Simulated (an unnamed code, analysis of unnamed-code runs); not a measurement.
Entries from a set of simulations; values are calculated unless marked as measured.

### NiSO4 (Cmcm): does an added hole stay on Ni?

The cell holds 48 atoms: 8 Ni, 8 S and 32 O. Cell: a = 10.093 Å, b = 8.158 Å, c = 9.408 Å, α = 69.7°, β = 49.3°, γ = 61.0°. It derives from NiSO4 (space group Cmcm). Nearest the centre at fractional (0.250, 0.750, 0.500): O38 at 1.33 Å, O45 at 1.34 Å, S13 at 2.19 Å, S10 at 2.20 Å, O29 at 2.31 Å, O26 at 2.32 Å, Ni2 at 2.35 Å, Ni4 at 2.36 Å. The cell carries charge +1.

```
method                                 : plane-wave PAW DFT, PBEsol+U; relaxation of all atoms of a supercell at fixed charge in a uniform background; PAW set soft_1 (and 2 further levels or steps)
program                                : the unnamed code and analysis of the unnamed code runs 0.2.0
settings of one run                    : cutoff 420 eV, 1×1×1 k-mesh, smearing width 0.01 eV, sites (3, 1), host order antiferromagnetic in the unit cell, high spin, PAW set soft 1, cell from the host's, relaxed in a run of its own, Hubbard terms Ni d U_eff 4.5 eV
cost                                   : 2 runs, 42 s in all on 8 threads of Arm Neoverse V2, shared host (the runs of this entry)
notes                                  : The cell carries charge +1 in a uniform background. The run is spin-polarised, with a total moment of 1.00 μB a cell (absolute 15.64). One k-point samples the zone, so gaps and level spacings can miss the band edges. Limits: sampling at the zone centre alone can move energies of charged and open-shell states by tenths of an eV or more in cells of this size; the images are only 8.2 Å apart; gap and trapping depend on the U chosen (Ni d 4.5 eV).
carrier trapped on the chosen site     : no
size of the moment change on that site : 0.01 μB
```

With PBEsol+U (4.5 eV) (Ni d 4.5 eV) the hole does not stay on the chosen Ni atom: it is spread over more than 30 atoms in effect, so no hop between such sites was computed. The magnetic order was assumed and need not be the ground state; parallel spins on neighbours help a carrier to spread. The search for lower electronic states was switched off. Another U, a hybrid or another start may give another answer.

[Logs are printed without paths, hosts, clocks, repeated set-up lines and the standing remarks that a program may print on its own settings, such as how far it seeks lower states.]

[Hosts, paths, dates, database ids (printed as entryN), source tags and the programs' standing remarks are cut or masked in the printed files.]
